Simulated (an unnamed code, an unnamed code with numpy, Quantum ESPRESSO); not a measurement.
# AlP: band edges in two programs, part 5 of 6

Wanted: the same band-edge quantities of AlP from two programs at one cell.

Quantum ESPRESSO 7.5 and the unnamed code; DFT LDA, scalar-relativistic, plane waves, PseudoDojo norm-conserving pseudopotentials.

So far, gap (eV): step 4 (effective masses, Quantum ESPRESSO) 1.79.

## (8) Modes, infrared intensities and the static constant, Quantum ESPRESSO

The dynamical matrix is diagonalised with the sum rule, and the modes' dipoles give the ionic part of the static constant.

Input file dynmat.in:

```
&input
   fildyn = 'g.dyn'
   asr = 'simple'
   fileig = 'dynmat.eig'
   lperm = .true.
/
```

Started as:

```sh
$ dynmat.x -in dynmat.in > dynmat.out
```

What it wrote:

```text
[banner, memory and clock lines left out]
Program DYNMAT v.7.5

     Reading Dynamical Matrix from file g.dyn
     ...Force constants read
     ...epsilon and Z* read
     A direction for q was not specified:TO-LO splitting will be absent

     Polarizability (A^3 units)
     multiply by 0.287257 for Clausius-Mossotti correction
        46.975204   -0.000000    0.000000
        -0.000000   46.975204   -0.000000
         0.000000    0.000000   48.016963

     IR activities are in (D/A)^2/amu units

# mode   [cm-1]    [THz]      IR
    1     -0.00   -0.0000    0.0000
    2     -0.00   -0.0000    0.0000
    3      0.00    0.0000    0.0000
    4    100.23    3.0049    0.0000
    5    100.23    3.0049    0.0000
    6    335.84   10.0684    0.0000
    7    399.55   11.9782    0.0000
    8    425.61   12.7596    0.0000
    9    425.61   12.7596    0.0000
   10    433.95   13.0096   17.0506
   11    439.73   13.1828   14.8181
   12    439.73   13.1828   14.8181

Electronic dielectric permittivity tensor (relative, adimensional)
         8.388982   -0.000000    0.000000
        -0.000000    8.388982   -0.000000
         0.000000    0.000000    8.552846

 ... with zone-center polar mode contributions
        10.434860   -0.000000   -0.000000
        -0.000000   10.434860    0.000000
        -0.000000    0.000000   10.970050

3 [cm-1]
 (  0.000000   0.000000     0.000000   0.000000     0.593973   0.000000   )
 ( -0.000000   0.000000    -0.000000   0.000000    -0.593973   0.000000   )
 (  0.000000  -0.000000     0.000000   0.000000    -0.383661   0.000000   )
 ( -0.000000   0.000000    -0.000000   0.000000     0.383661  -0.000000   )
     freq (    8) =      12.759560 [THz] =     425.613108 [cm-1]
 (  0.530288   0.000000    -0.032588   0.000000    -0.000000   0.000000   )
 ( -0.530288   0.000000     0.032588   0.000000     0.000000   0.000000   )
 (  0.465740   0.000000    -0.028622   0.000000    -0.000000   0.000000   )
 ( -0.465740   0.000000     0.028622   0.000000    -0.000000   0.000000   )
     freq (    9) =      12.759560 [THz] =     425.613108 [cm-1]
 ( -0.032588   0.000000    -0.530288   0.000000     0.000000   0.000000   )
 (  0.032588   0.000000     0.530288   0.000000    -0.000000   0.000000   )
 ( -0.028622   0.000000    -0.465740   0.000000    -0.000000   0.000000   )
 (  0.028622   0.000000     0.465740   0.000000    -0.000000   0.000000   )
     freq (   10) =      13.009599 [THz] =     433.953516 [cm-1]
 ( -0.000000   0.000000     0.000000   0.000000    -0.533179   0.000000   )
 ( -0.000000   0.000000     0.000000   0.000000    -0.533179   0.000000   )
 (  0.000000   0.000000    -0.000000   0.000000     0.464456   0.000000   )
 (  0.000000   0.000000    -0.000000   0.000000     0.464456   0.000000   )
     freq (   11) =      13.182761 [THz] =     439.729572 [cm-1]
 (  0.410017   0.000000     0.340832   0.000000    -0.000000   0.000000   )
 (  0.410017   0.000000     0.340832   0.000000     0.000000   0.000000   )
 ( -0.357169   0.000000    -0.296901   0.000000     0.000000   0.000000   )
 ( -0.357169   0.000000    -0.296901   0.000000     0.000000   0.000000   )
     freq (   12) =      13.182761 [THz] =     439.729572 [cm-1]
 ( -0.340832   0.000000     0.410017   0.000000     0.000000   0.000000   )
 ( -0.340832   0.000000     0.410017   0.000000     0.000000   0.000000   )
 (  0.296901   0.000000    -0.357169   0.000000    -0.000000   0.000000   )
 (  0.296901   0.000000    -0.357169   0.000000    -0.000000   0.000000   )
 **************************************************************************
```

Unit eigenvectors of the mass-weighted matrix after the sum rule; no LO-TO term. The modes at Γ (shares of kinetic energy by element, %):

```
mode  frequency (cm⁻¹)  symmetry  Al %  P %
   1               0.0   A_1 I+R    47   53
   2               0.0   E_1 I+R    47   53
   3               0.0   E_1 I+R    47   53
   4             100.2     E_2 R    47   53
   5             100.2     E_2 R    47   53
   6             335.8       B_1    32   68
   7             399.6       B_1    68   32
   8             425.6     E_2 R    53   47
   9             425.6     E_2 R    53   47
  10             434.0   A_1 I+R    53   47
  11             439.7   E_1 I+R    53   47
  12             439.7   E_1 I+R    53   47
```

Each mode apart, no LO-TO term. Infrared lines, with heights relative to the strongest:

```
position (cm⁻¹)  lines merged    label  IR intensity, relative
            100             2    E_2 R                     0.0
            336             1      B_1                     0.0
            400             1      B_1                     0.0
            426             2    E_2 R                     0.0
            434             1  A_1 I+R                      58
            440             2  E_1 I+R                     100
```

ε₀ (ions relaxed, fixed cell):

```
10.43  0.00  0.00
 0.00 10.43  0.00
 0.00  0.00 10.97
```

The highest mode in this list at Γ, 439.7 cm⁻¹, has its largest share on Al (53 % of the kinetic energy). The strongest infrared line lies at 440 cm⁻¹ (E_1 I+R), followed by 434 (A_1 I+R).

## (9) Bands over the whole zone, the unnamed code

This step: DFT LDA, scalar-relativistic, plane waves, PseudoDojo norm-conserving pseudopotentials (unnamed code).

Input file input.yaml:

```yaml
crystal:
  lattice:
    - [3.8296802308, -3.0e-10, 0.0]
    - [-1.9148401151, 3.3166003684, 0.0]
    - [0.0, 0.0, 6.289820807]
  atoms:
    - { symbol: Al, position: [0.3333333333, 0.6666666667, 0.000130265] }
    - { symbol: Al, position: [0.6666666667, 0.3333333333, 0.500130265] }
    - { symbol: P, position: [0.3333333333, 0.6666666667, 0.374869735] }
    - { symbol: P, position: [0.6666666667, 0.3333333333, 0.874869735] }
kpoints:
  mp_grid: { grid: [9, 9, 4] }
  band_path:
    path:
      - [[0.0, 0.0, 0.0], [0.5, 0.0, 0.0], [0.33333333, 0.33333333, 0.0], [0.0, 0.0, 0.0], [0.0, 0.0, 0.5], [0.5, 0.0, 0.5], [0.33333333, 0.33333333, 0.5], [0.0, 0.0, 0.5]]
      - [[0.5, 0.0, 0.5], [0.5, 0.0, 0.0]]
      - [[0.33333333, 0.33333333, 0.5], [0.33333333, 0.33333333, 0.0]]
    npoints: 8
hamiltonian:
  xc: lda
  pseudopotentials: { kind: nc, accuracy: standard }
scf:
  occupations: { method: gaussian, width: 0.01 }
  n_extra_bands: 10
output:
  eigenvalues: true
  boltztrap: { nscf_kmesh: [18, 18, 10] }
basis:
  ecutwfc: 653.07
checkpoint:
  read: start.run
  write: ck
  compress: false
  write_wavefunctions: false
  write_every: 100000
```

Started as:

```sh
$ dft run input.yaml --threads 4 --pin off --max-ram 9216MiB --backend cpu --events-out ev --progress --plain --runs-dir out
```

What it wrote:

```text
Warning: basis.ecutwfc = 653.07 eV is below the records' recommended 653.07327 eV, and the density's cutoff is lower with it unless basis.ecutrho_ratio is high enough to keep the records' density cutoff: compare with a run at a higher cutoff
scf.n_extra_bands = 10 over 8 filled bands (N_el = 16.0): the run solves 18 bands
Engine: dft, aarch64-unknown-linux-gnu
Pseudopotentials: kind: nc
[...]
--- Band table (eV; the first three rows and the last of 36) ---
  k-point 0: bands = [... 4 lower, 4.1687, 4.9972, 5.1218, 5.1218, 7.4686, 8.3798, 9.2982, 9.2982, ... 6 higher]
  k-point 1: bands = [... 4 lower, 4.2864, 4.2864, 4.9553, 4.9553, 7.6863, 9.0180, 9.4063, 9.4063, ... 6 higher]
  k-point 2: bands = [... 4 lower, 4.5971, 4.5971, 4.5971, 4.5971, 8.2990, 8.2990, 9.8174, 9.8174, ... 6 higher]
  k-point 35: bands = [... 4 lower, 1.5294, 1.5294, 3.8495, 3.8495, 8.1365, 8.1365, 9.7145, 9.7145, ... 6 higher]
[key lines of the parts left out:]
SCF converged after 3 iterations
Free energy (F): -509.505594 eV
Fermi energy:    6.036595 eV
```

Elapsed: 14 s, on 4 threads; peak memory 0.53 GiB; 56 s of CPU time.

Numbers from this step:

```
free energy                         : -509.5056 eV
energy per atom                     : -127.3764 eV
direct gap on the ground-state mesh : 2.347 eV
```

Electronic bands along the path, in eV, zero at the Fermi level of the run; v1 is the highest filled band, c1 the lowest empty one:

```
    point     v4     v3     v2     v1    c1    c2    c3    c4
        Γ  -1.87  -1.04  -0.92  -0.92  1.43  2.34  3.26  3.26
  halfway  -3.43  -2.65  -1.68  -1.38  1.62  3.16  3.47  4.03
        M  -4.55  -3.17  -3.05  -1.79  0.87  2.36  3.01  3.74
  halfway  -4.55  -3.95  -3.14  -2.71  1.70  2.54  4.21  4.43
        K  -5.18  -3.62  -3.62  -3.45  1.12  5.17  5.22  5.22
  halfway  -3.99  -3.10  -1.95  -1.83  2.71  3.03  3.62  3.78
        Γ  -1.87  -1.04  -0.92  -0.92  1.43  2.34  3.26  3.26
  halfway  -1.75  -1.75  -1.08  -1.08  1.65  2.98  3.37  3.37
        A  -1.44  -1.44  -1.44  -1.44  2.26  2.26  3.78  3.78
  halfway  -2.94  -2.94  -2.11  -2.11  2.02  2.02  3.82  3.82
        L  -2.62  -2.62  -2.60  -2.60  1.27  1.27  2.26  2.26
  halfway  -3.75  -3.75  -2.31  -2.31  1.86  1.86  3.29  3.29
        H  -4.51  -4.51  -2.19  -2.19  2.10  2.10  3.68  3.68
  halfway  -2.95  -2.95  -2.64  -2.64  2.66  2.66  3.98  3.98
        A  -1.44  -1.44  -1.44  -1.44  2.26  2.26  3.78  3.78
jump to L  -2.62  -2.62  -2.60  -2.60  1.27  1.27  2.26  2.26
  halfway  -3.83  -3.01  -2.51  -2.07  1.10  1.28  3.08  3.71
        M  -4.55  -3.17  -3.05  -1.79  0.87  2.36  3.01  3.74
jump to H  -4.51  -4.51  -2.19  -2.19  2.10  2.10  3.68  3.68
  halfway  -5.00  -3.83  -2.91  -2.91  1.90  3.26  3.26  5.06
        K  -5.18  -3.62  -3.62  -3.45  1.12  5.17  5.22  5.22
```

On this path the gap is indirect, 1.79 eV, with the valence top at Γ and the conduction bottom at M. The least direct gap is 2.35 eV.

## (10) Effective masses, the unnamed code

input.yaml, the sections that differ from step 9:

```yaml
kpoints:
  mp_grid: { grid: [9, 9, 4] }
output:
  eigenvalues: true
  eigenstates:
    kpoints:
      - [0.0, -0.5, 0.0]
      - [0.0048761, -0.50243805, 0.0]
      - [0.0, -0.495777173, 0.0]
      - [0.0, -0.5, 0.008008449]
      - [0.003447924, -0.498737972, 0.0]
      - [0.003447924, -0.504709951, 0.0]
      - [0.003447924, -0.501723962, 0.005662828]
      - [0.003447924, -0.501723962, -0.005662828]
      [... 204 more points cut here ...]
# crystal, hamiltonian, scf, basis, checkpoint: as in step 9
```

What it wrote:

```text
[...]
Crystal: 4 atoms, lattice volume = 79.890 Å³
Basis set: ecut = 653.07 eV, 3009 PW (Γ)
Bands: 18, of which v1, the nominal top of the filled ones, is band 8 counted from 1 (7 counted from 0)
Symmetry: 12 space group operations
[...]
k-points: 36 of 324 (time reversal used)
[...]
--- Band table (eV; the first three rows and the last of 36) ---
  k-point 0: bands = [... 4 lower, 4.1687, 4.9972, 5.1218, 5.1218, 7.4686, 8.3798, 9.2982, 9.2982, ... 6 higher]
  k-point 1: bands = [... 4 lower, 4.2864, 4.2864, 4.9553, 4.9553, 7.6863, 9.0180, 9.4063, 9.4063, ... 6 higher]
  k-point 2: bands = [... 4 lower, 4.5971, 4.5971, 4.5971, 4.5971, 8.2990, 8.2990, 9.8174, 9.8174, ... 6 higher]
  k-point 35: bands = [... 4 lower, 1.5294, 1.5294, 3.8495, 3.8495, 8.1365, 8.1365, 9.7145, 9.7145, ... 6 higher]
[key lines of the parts left out:]
SCF converged after 3 iterations
Free energy (F): -509.505594 eV
Fermi energy:    6.036595 eV
```

Elapsed: 13 s, on 4 threads; peak memory 0.52 GiB.

Principal masses from central differences at 0.008 and 0.03 1/Å; none where several bands meet, where no mass tensor could be fitted or where the gap at the point is too small for a parabola; further search points (duplicates, points on the flank of a listed extremum, points without a mass tensor) are left out. Band extrema:

```
      band  point      k1      k2  k3  valleys in the zone  degeneracy  E - E_VBM (eV)  direct gap there (eV)  m1 (m_e)  m2 (m_e)  m3 (m_e)  DOS mass of one valley (m_e)  conductivity mass (m_e)  non-parabolicity (1/eV)
conduction      M       0    -0.5   0                    3           1           1.789                  2.665     0.131      1.02      1.02                         0.515                    0.313                        -
conduction      K  0.3333  0.3333   0                    2           1           2.035                  4.569     0.276     0.468     0.468                         0.392                     0.38                        -
   valence      Γ       0       0   0                    1           2               0                  2.347         -         -         -                             -                        -                        -
```

Cartesian directions of the cell. Directional masses, by row:

```
      band  point  branch from the edge  offset from the edge (eV)  m along 100 (m_e)  m along 010 (m_e)  m along 001 (m_e)  m along 110 (m_e)  m along 101 (m_e)  m along 011 (m_e)  m along 111 (m_e)
conduction      M                     1                          0              0.131               1.02               1.02              0.233              0.233               1.02              0.313
conduction      K                     1                          0              0.468              0.468              0.276              0.468              0.347              0.347               0.38
   valence      Γ                     1                          0               1.64               1.67               1.31               1.66               1.46               1.46               1.52
   valence      Γ                     2                          0              0.181              0.181               1.31              0.181              0.319              0.319              0.254
```

The refined gap is 1.789 eV, 41 meV under the value on the ground-state mesh, which misses an extremum.

## (11) Transport from the interpolated bands, the unnamed code

This step: DFT LDA, scalar-relativistic, plane waves, PseudoDojo norm-conserving pseudopotentials (unnamed code with numpy post-processing).

Mean of the diagonal. Table of Seebeck coefficient by n-type doping:

```
n-type doping (cm^-3)  300 K (μV/K)  600 K (μV/K)  900 K (μV/K)
               1.0e17          -724          -846          -911
               1.0e18          -526          -647          -713
               3.0e18          -432          -553          -618
               1.0e19          -330          -450          -515
               3.0e19          -241          -358          -421
               1.0e20          -158          -261          -321
               3.0e20          -109          -183          -233
               1.0e21         -59.8          -108          -147
```

Mean of the diagonal. The Seebeck coefficient by p-type doping:

```
p-type doping (cm^-3)  300 K (μV/K)  600 K (μV/K)  900 K (μV/K)
               1.0e17           746           849           906
               1.0e18           548           650           712
               3.0e18           454           556           617
               1.0e19           351           453           514
               3.0e19           260           360           420
               1.0e20           168           261           319
               3.0e20           103           180           231
               1.0e21          58.4           107           145
```

Settings: bands on 18×18×10 points, 1430 star functions (5 a point), sums on 108×108×55; no shift of the gap.

The thermal density-of-states mass of electrons, 1.2 mₑ, differs from 1.1 mₑ from the curvature and the valley count: higher valleys or non-parabolic bands add states within kT.

## (12) Deformation potentials, the unnamed code

Numbers from this step:

* modulus for uniform scaling (Voigt): 89.7 GPa
* conduction volume potential: 2.364 eV, from the electrostatic potential at the nuclei
* valence volume potential: 1.418 eV, from the electrostatic potential at the nuclei
* longitudinal constants: 158.1, 158.1, 178.7 GPa, along x, y and z of the run's Cartesian frame, ions relaxed
* effective acoustic potentials: 6.33, 3.54 eV, electrons and holes, as the scattering model takes them: the volume part, with a shear part where a uniaxial potential or b and d were obtained; below cubic symmetry the r.m.s. over the strain directions that were run, each counted once
* bulk modulus: 89.7 GPa
* volume deformation potential of the gap: 0.946 eV, dE_gap/dlnV

(Part 5 of 6 ends here.)

[Launcher and loader lines and one remark on files are left out of these logs.]

[Logs are printed without paths, hosts, clocks, repeated set-up lines and the standing remarks that a program may print on its own settings, such as how far it seeks lower states.]

[Hosts, paths, dates, database ids (printed as entryN), source tags and the programs' standing remarks are cut or masked in the printed files.]
